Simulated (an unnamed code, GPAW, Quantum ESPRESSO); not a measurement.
# Bands by layer and vacuum level of monolayer Al5BiN4, part 3 of 5

Aim: the bands that angle-resolved photoemission would see on monolayer Al5BiN4, and the vacuum level. Spin–orbit coupling is left out of the bands unless a step names it.

unnamed code, Quantum ESPRESSO 7.5 and GPAW 26.7.0; DFT, PBEsol, plane-wave PAW, default files, scalar-relativistic (the session's first sound run).

So far, work function, upper face (eV): step 3 (relaxation) 4.07.

**4. Layer-resolved bands, DOS and potential (continued)**

A(k,E), total over k along the path and E. Zero: Fermi level.

Ten even steps from '_' (0.0 eV⁻¹) to '@' (9.3 eV⁻¹), each cell a mean:
```
......____......____..........____..::::..______..__::......
________....::::::______________::::....__......::..__::____
______::..______..::..______..::::..__....________....______
____::..______..____..::::::::..__..______..........____..__
......__________________..______________..________________..
__..____..__________________________________________________
--__________..________________________________________..::--
..::....____________________________..______......::----::..
__......__________________________________....::::....::____
____::__....__________________________......__......________
__..__..........____________________....__....__________..__
________......::--==**%%@@%%**++==--::::::__________________
::____::..::::++**##%%%%##%%%%##**====--==::::::::..______::
::----....::==++--====::::::====--==++====++====----::::--::
==----::==++--::----__________::--::::----====------------==
::::::----::..::::..............::..______..::--==++====::::
__..====--..::::....__________....::::......::::::--==::..__
==--::..____::::__________________..::..__............------
----::..::--::......................::::::______________----
----::--==++--..__________________..::----..________..::----
========::..........__________......::--------------------==
______________....__..........__....____..::::::::::::....__
```
Columns: k along the path (Å⁻¹) from 0 to 3.20; rows upwards: E (eV) from -7.7 to 3.39.

A(k,E), top over k along the path and E. Zero: Fermi level.

Ten even steps from '_' (0.01 eV⁻¹) to '@' (2.74 eV⁻¹), each cell a mean:
```
________..--__________........______::--::__________++..____
________++++++==__________________::--..__..........__--____
______**++____..++--__________::++--::--______________::..__
__..##==__________::==--::--==--______::..______________--__
++**==________________..::::____________--______________..++
::==____________________________________..::______________..
%%..______________________________________::::______..==**@@
--::________________________________________--==++++++::++--
__--..________________________________________......--++..__
____==..____________________________________::++++++::______
______==::________________________________--==..____________
________--==--::..::--==++==--::....::==++::________________
________....::==**##%%@@@@@@%%##**++==--......______________
__________..--++==++++--::--++++==++++====------::......____
::::....::====::----__________::--::::::----==------....::::
--::..::--::....::..................______..::::::--====----
__..==++--..........__________..............::--====++--..__
------..____..::__________________....____::::______..==----
::::::..::::::::....................::::::..__________..--::
==--::::==**--..__________________..::==::..__________..--==
----====--..--::....__________....::==------::::::::--------
______________::--..............--::____..::::::::::::..____
```
Columns: k along the path (Å⁻¹) from 0 to 3.20; rows upwards: E (eV) from -7.7 to 3.39.

A(k,E), middle over k along the path and E. Zero: Fermi level.

Values in eV⁻¹, 12 rows by 16 columns, each cell a mean:
```
0.23 0.28 0.15 0.10 0.15 0.36 0.55 0.52 0.18 0.37 0.58 0.33 0.18 0.31 0.55 0.29
0.02 0.05 0.05 0.02 0.08 0.28 0.25 0.28 0.19 0.05 0.33 0.59 0.35 0.56 0.26 0.02
0.03 0.03 0.02 0.01 0.01 0.05 0.19 0.11 0.02 0.02 0.04 0.16 0.53 0.15 0.02 0.02
0.09 0.02 0.02 0.02 0.02 0.02 0.03 0.02 0.02 0.02 0.02 0.05 0.03 0.03 0.05 0.10
0.04 0.10 0.08 0.03 0.03 0.04 0.05 0.05 0.04 0.03 0.04 0.10 0.14 0.13 0.11 0.04
0.03 0.05 0.12 0.23 0.15 0.19 0.31 0.25 0.16 0.19 0.20 0.11 0.09 0.07 0.03 0.03
0.14 0.24 0.68 0.94 2.51 3.91 5.06 4.64 2.99 1.95 1.30 0.95 0.84 0.38 0.14 0.13
1.86 1.45 1.70 2.40 1.76 1.62 0.48 0.91 2.01 1.88 2.23 2.41 2.09 2.05 1.72 1.87
0.72 1.73 1.76 1.16 1.42 0.50 0.41 0.44 0.95 1.19 0.64 1.10 1.71 2.19 1.76 0.75
1.69 1.34 0.72 1.09 0.53 0.15 0.10 0.12 0.30 0.95 0.86 0.50 0.36 0.42 1.33 1.76
1.85 1.35 2.05 1.41 0.57 0.44 0.45 0.45 0.45 0.93 1.59 0.78 0.18 0.29 1.09 1.92
1.24 1.37 0.58 0.38 0.66 0.50 0.46 0.46 0.61 0.57 0.80 1.43 1.58 1.56 1.34 1.07
```
Columns: k along the path (Å⁻¹) from 0 to 3.20; rows upwards: E (eV) from -7.7 to 3.39.

A(k,E), bottom over k along the path and E. Zero: Fermi level.

Values in eV⁻¹, 12 rows by 16 columns, each cell a mean:
```
0.68 0.19 0.07 1.00 1.02 0.13 0.19 0.17 0.51 0.88 0.42 0.34 0.46 0.71 0.52 0.67
0.02 0.02 0.11 0.41 0.46 0.70 0.58 0.65 0.59 0.27 0.09 0.21 0.30 0.63 0.16 0.03
0.03 0.02 0.56 0.35 0.04 0.04 0.13 0.08 0.02 0.32 0.02 0.06 0.21 0.36 0.09 0.03
0.75 0.22 0.38 0.37 0.01 0.01 0.01 0.01 0.01 0.30 0.08 0.03 0.04 0.07 0.64 0.78
0.20 1.38 0.69 0.29 0.02 0.01 0.02 0.02 0.02 0.12 0.36 0.63 0.87 0.87 1.14 0.19
0.33 0.38 0.93 0.68 0.12 0.06 0.08 0.07 0.07 0.33 1.08 0.30 0.05 0.04 0.15 0.36
0.95 0.42 0.42 0.31 1.03 1.21 1.29 1.28 1.13 0.83 0.60 0.26 0.13 0.07 0.05 0.89
0.97 0.81 0.34 0.60 0.48 0.54 0.42 0.45 0.54 0.43 0.52 0.94 0.54 0.51 0.53 0.92
0.36 0.54 0.51 0.22 0.35 0.26 0.26 0.26 0.31 0.27 0.17 0.68 0.57 0.72 1.10 0.45
0.46 0.40 0.22 0.42 0.23 0.07 0.05 0.06 0.14 0.37 0.28 0.28 0.88 0.85 0.50 0.48
0.58 0.43 0.56 0.39 0.24 0.23 0.25 0.24 0.21 0.33 0.52 0.25 0.09 0.12 0.30 0.56
0.12 0.16 0.07 0.05 0.20 0.26 0.26 0.26 0.24 0.11 0.10 0.33 0.46 0.43 0.26 0.12
```
Columns: k along the path (Å⁻¹) from 0 to 3.20; rows upwards: E (eV) from -7.7 to 3.39.

Peaks of A(k,E) at the labelled points: for each region the eleven nearest the zero at most, each over 6 % of that point's highest, and the highest may be left out; weight and spread sum the levels within three half widths or 0.3 eV, so near peaks share levels. Peaks of the spectral function, the first 40 of 119 rows:

```csv
point,weight on,E (eV),A (1/eV),weight near the peak,rms spread of levels (eV)
K,total,-6.12,4.679,1,0
K,total,-5.78,5.074,3,0.125
K,total,-5.52,7.136,3,0.125
K,total,-4.38,4.338,1,0
K,total,-3.96,4.906,3,0.125
K,total,-3.7,8.196,3,0.125
K,total,-3,4.979,2,0.08
K,total,-2.86,4.936,2,0.08
K,total,0.02,9.065,3,0.063
K,total,0.98,4.035,1,0
K,total,3.3,4.126,1,0
K,top,-6.86,2.364,0.696,0.041
K,top,-6.5,2.663,0.866,0.132
K,top,-6.12,0.972,0.186,0
K,top,-5.78,1.153,0.724,0.108
K,top,-5.56,2.048,0.724,0.108
K,top,-4.38,2.33,0.57,0
K,top,-3.96,0.945,0.421,0.126
K,top,-3.72,1.009,0.421,0.126
K,top,0.02,7.709,1.965,0.014
K,top,0.98,3.946,0.988,0
K,middle,-6.8,7.405,2.11,0.034
K,middle,-6.5,1.662,0.856,0.133
K,middle,-6.12,2.152,0.442,0
K,middle,-5.78,3.442,1.861,0.132
K,middle,-5.5,4.13,1.861,0.132
K,middle,-4.38,1.257,0.264,0
K,middle,-3.96,2.604,2.123,0.113
K,middle,-3.7,6.447,2.123,0.113
K,middle,-2.86,0.463,0.144,0.079
K,middle,3.3,0.752,0.161,0
K,bottom,-6.5,0.654,0.276,0.146
K,bottom,-6.12,1.547,0.369,0
K,bottom,-5.78,0.477,0.413,0.104
K,bottom,-5.5,1.256,0.413,0.104
K,bottom,-4.38,0.751,0.166,0
K,bottom,-3.96,1.357,0.455,0.129
K,bottom,-3.7,0.758,0.455,0.129
K,bottom,-3,4.508,1.854,0.08
K,bottom,-2.86,4.437,1.854,0.08
```

The DOS has structure finer than the step of the table below, so its rows give means over 1 eV, whole bins alone (the curve runs from -24.8 to 5.78 eV). Peaks (eV: height): total -22.4: 20.6, -14.8: 6.30, -6.8: 7.59, -3.1: 8.24; N 2p -6.8: 4.71, -5.0: 3.52, -3.1: 6.55; Al 3p -14.8: 1.63, 2.5: 1.80, 3.9: 2.19, 5.4: 1.62; Bi 6p -2.0: 0.955, -0.8: 1.09, -0.3: 0.865, 3.1: 0.780; Al 3s -6.8: 1.22, -6.0: 0.571, -5.0: 0.568, 5.5: 0.589.

DOS against E, zero at the Fermi level; means over each step; 7 of 8 lines; values in states/eV/cell:

```csv
E (eV),total,N 2p,Al 3p,Bi 6p,Al 3s,Bi 6s,N 2s
-24,0,0,0,0,0,0,0
-23,4.54,1.6e-5,9.4e-4,0.00792,2.6e-4,0.00450,0
-22,5.46,3.0e-5,0.00260,0.00398,9.0e-4,0.00102,4.6e-6
-21,0,0,0,0,0,0,0
-20,0,0,0,0,0,0,0
-19,0,0,0,0,0,0,0
-18,0,0,0,0,6.1e-6,0,7.0e-6
-17,0.482,0.00342,0.106,5.0e-4,0.139,3.7e-4,0.232
-16,1.97,0.0193,0.577,0.00168,0.300,0.00141,1.06
-15,5.22,0.0253,1.37,0.00147,0.313,0.00135,3.48
-14,0.405,5.8e-4,0.0930,0.00301,0.00566,0.0576,0.244
-13,0.332,3.5e-4,0.0304,0.0468,0.00152,0.247,0.00306
-12,0.344,5.8e-4,0.0225,0.0723,0.00200,0.242,0.00240
-11,0.375,0.00109,0.0188,0.0760,0.00372,0.272,0.00186
-10,0.505,0.00321,0.0202,0.0596,0.00954,0.408,0.00135
-9,0.374,0.00357,0.0121,0.0154,0.0101,0.330,3.4e-4
-8,0.875,0.472,0.208,0.00177,0.178,0.00205,0.0115
-7,4.92,2.98,0.909,0.0239,0.802,0.0190,0.166
-6,3.00,1.80,0.502,0.0593,0.428,0.0163,0.174
-5,3.98,2.52,0.627,0.292,0.377,0.0232,0.108
-4,6.31,4.53,0.941,0.404,0.289,0.0342,0.0558
-3,6.50,4.99,0.744,0.445,0.161,0.0445,0.0241
-2,2.15,0.840,0.559,0.572,0.106,0.0290,0.00823
-1,1.59,0.158,0.475,0.780,0.0871,0.0536,0.0101
0,1.06,0.0584,0.324,0.392,0.203,0.0393,0.00977
1,0.881,0.0299,0.340,0.263,0.153,0.0278,0.0228
2,2.18,0.155,1.04,0.365,0.206,0.0236,0.179
3,3.04,0.301,1.36,0.519,0.163,0.0297,0.234
4,4.47,0.599,1.83,0.500,0.247,0.0240,0.400
5,4.34,0.442,1.38,0.318,0.423,0.0185,0.283
```

Simulated valence spectra by photon energy, shown to 13 eV, since a deeper line would dwarf them at some energies; the 100 % can be that line's tail at the edge; this run's widths, added to any smearing of the DOS itself: Gaussian 0.3 eV, Lorentzian 0.05 eV plus 0.03 an eV of depth. Intensity against binding energy, zero at the Fermi level; values in % of the maximum within 13 eV:

```csv
binding energy (eV),21.2 eV,60 eV,600 eV,1486.7 eV,8047.8 eV
-1.0,0.395,0.462,0.902,1.83,1.74
-0.5,0.540,0.625,1.29,2.49,2.59
0.0,2.60,3.93,14.5,23.4,27.0
0.5,6.44,6.12,25.2,51.2,78.4
1.0,8.38,5.74,20.9,53.2,99.6
1.5,8.53,10.2,21.4,36.9,57.0
2.0,17.1,18.0,28.5,50.3,79.7
2.5,52.7,54.7,42.7,45.0,55.0
3.0,93.1,93.1,63.8,54.4,53.6
3.5,89.0,89.7,68.2,64.2,64.6
4.0,84.6,87.4,73.1,67.6,56.1
4.5,58.3,62.0,62.6,63.7,51.0
5.0,51.4,56.9,66.9,70.3,50.2
5.5,33.5,37.9,49.7,52.2,32.4
6.0,33.7,39.4,65.9,68.1,33.0
6.5,45.8,52.2,80.4,81.0,34.8
7.0,53.2,62.0,89.2,89.6,38.1
7.5,25.5,31.0,44.7,46.5,21.5
8.0,10.8,13.5,21.4,24.7,14.4
8.5,2.85,3.53,8.21,14.5,19.2
9.0,1.74,1.78,10.9,29.1,59.2
9.5,1.61,1.32,14.2,41.6,89.5
10.0,1.33,1.08,12.2,35.6,74.6
10.5,1.14,0.972,11.2,31.8,64.6
11.0,0.806,0.943,10.5,28.8,55.9
11.5,-,0.989,10.9,28.4,52.8
12.0,-,1.12,12.2,29.8,52.7
12.5,-,1.39,14.4,31.9,52.1
```

Maxima picked by a test of local sharpness, so broad peaks and shoulders can be missing; peaks within 0.45 eV of a curve's cut are left out. Valence peaks, by row, the first 40 of 46 rows:

```csv
photon energy (eV),binding energy (eV),height (% of the maximum within 13 eV),main shell,its share (%)
21.2,6.8,59.53,N 2p,97.51
21.2,3.85,87.29,N 2p,96.9
21.2,3.2,100,N 2p,97.24
21.2,1.15,8.841,Bi 6p,48.45
60,22.45,68.75,Bi 5d,99.74
60,14.95,44.92,N 2s,90.52
60,6.8,68.27,N 2p,85.63
60,4.9,58,N 2p,89
60,3.85,89.93,N 2p,94.15
60,3.2,100,N 2p,95.07
60,0.45,6.213,N 2p,40.09
600,22.45,508.1,Bi 5d,99.76
600,14.95,336.4,N 2s,92.79
600,9.5,14.23,Bi 6s,68.62
600,6.8,100,Al 3s,41.46
600,4.95,67.73,Al 3s,34.42
600,4,73.39,N 2p,47.69
600,3.25,71.75,N 2p,57.27
600,1.2,23.36,Bi 6p,29.86
600,0.35,27.11,Al 3s,49.25
1487,22.45,2816,Bi 5d,99.94
1487,14.95,340.6,N 2s,90.45
1487,11.2,29.67,Bi 6s,61.8
1487,9.5,41.68,Bi 6s,78.63
1487,6.8,100,Al 3s,58.39
1487,6.1,69.19,Al 3s,47.4
1487,4.95,71.06,Al 3s,44.09
1487,4.05,67.97,Al 3s,35.67
1487,3.4,64.69,Bi 6p,31.8
1487,2.05,51.48,Bi 6p,58.89
1487,1.05,53.47,Bi 6p,68.03
1487,0.35,54.85,Bi 6p,50.85
8048,22.45,2270,Bi 5d,99.92
8048,14.95,96.29,N 2s,81.66
8048,12.4,52.28,Bi 6s,77.19
8048,11.85,53.79,Bi 6s,78.12
8048,11.2,57.17,Bi 6s,80.02
8048,10.45,65.07,Bi 6s,83.75
8048,9.5,89.65,Bi 6s,91.22
8048,6.8,41.96,Al 3s,61.13
```

The planar mean, electrostatic potential oscillates, so the rows of the table below give means over windows of 2.48 Å about each position, cut where the curve ends. Its maxima inside the range that stand out by 2 % of the span (Å: eV): 9.0: 1.57, 11.8: 0.236, 14.3: 0.185, 16.8: 0.127, 19.3: 0.0594. Its minima: 7.6: -24.6, 10.9: -12.3, 13.4: -12.4, 15.9: -12.3, 18.4: -12.5, 20.3: -6.10.

From the Fermi level. Planar mean, electrostatic potential against z; means over each step:

z (Å), planar mean, electrostatic potential (eV) and a bar from the least value:
```
     1.24        4.4 ##############################
     3.72        4.4 ##############################
     6.20       -1.8 ###############
     8.68       -7.8 
    11.16       -5.8 #####
    13.64       -5.8 #####
    16.12       -5.9 #####
    18.60       -5.9 #####
    21.08       -2.0 ##############
    23.56        4.0 #############################
    26.04        4.0 #############################
```

The intensity has structure finer than the step of the table below, so its rows give means over 1 eV, whole bins alone (the curve runs from -24.8 to 1.38 eV). Peaks (eV: height): Al K-beta -15.0: 100.0, -6.8: 85.0, -3.9: 98.7; Al K-beta, E along x -15.0: 103, -6.8: 89.6, -3.9: 103; Al K-beta, E along y -15.0: 103, -6.8: 89.6, -3.9: 103; Al K-beta, E along z -15.0: 94.6, -6.8: 75.7, -3.9: 90.5, -0.7: 61.4; Al L2,3 -15.3: 37.3, -6.8: 100.0, -0.3: 24.7.

Shapes are the site's partial DOS without matrix elements, which overweights lines from ligand s bands. Table of intensity by emission energy less the core level's binding energy, zero at the Fermi level; means over each step; 7 of 9 lines; values in % of the unpolarised maximum:

```csv
emission energy less the core level's binding energy (eV),Al K-beta,"Al K-beta, E along x","Al K-beta, E along y","Al K-beta, E along z","Al L2,3",N K,"N K, E along x"
-24,0.649,0.642,0.642,0.661,0.140,0.0410,0.0411
-23,0.892,0.860,0.860,0.956,0.215,0.0462,0.0462
-22,1.14,1.09,1.09,1.25,0.290,0.0523,0.0524
-21,1.38,1.37,1.37,1.40,0.327,0.0595,0.0597
-20,1.96,1.96,1.96,1.96,0.491,0.0691,0.0694
-19,3.19,3.18,3.18,3.19,0.894,0.0826,0.0831
-18,6.71,6.67,6.67,6.79,2.68,0.107,0.108
-17,22.1,21.9,21.9,22.5,16.2,0.202,0.207
-16,60.9,61.4,61.4,59.9,32.3,0.433,0.454
-15,92.2,94.6,94.6,87.6,30.2,0.503,0.524
-14,37.5,37.6,37.6,37.4,5.93,0.272,0.274
-13,11.7,9.67,9.67,15.8,1.57,0.269,0.266
-12,7.09,5.23,5.23,10.8,1.09,0.354,0.348
-11,5.80,4.26,4.26,8.90,1.22,0.515,0.511
-10,6.25,4.76,4.76,9.22,2.07,0.868,0.876
-9,9.18,8.24,8.24,11.1,3.57,1.99,1.95
-8,32.4,32.8,32.8,31.6,25.2,12.8,12.7
-7,76.9,80.8,80.8,69.1,83.1,46.8,48.2
-6,65.7,70.1,70.1,57.0,56.8,39.2,37.1
-5,73.3,77.7,77.7,64.7,45.7,50.0,47.2
-4,95.1,98.9,98.9,87.4,36.0,82.9,86.1
-3,81.6,80.8,80.8,83.3,20.5,86.4,92.3
-2,63.7,66.0,66.0,59.1,13.1,22.5,18.7
-1,51.6,49.0,49.0,56.3,12.3,4.90,3.53
0,23.2,17.8,17.8,31.6,13.9,1.71,1.38
```

The run (unnamed code, SCF, states at listed k-points, fields at the nuclei and DOS, PBEsol, Al5BiN4, 10 atoms, k-mesh 18×18×1, cutoff 420 eV) took 21 s on 4 threads of Arm Neoverse V2, shared host.

[end of part 3 of 5]

[Logs are printed without paths, hosts, clocks, repeated set-up lines and the standing remarks that a program may print on its own settings, such as how far it seeks lower states.]

[Hosts, paths, dates, database ids (printed as entryN), source tags and the programs' standing remarks are cut or masked in the printed files.]

[Maps of the electrostatic potential energy from the unnamed code leave out the sawtooth potential of an applied field or a dipole correction, so their vacuum need not be flat; work functions include it.]
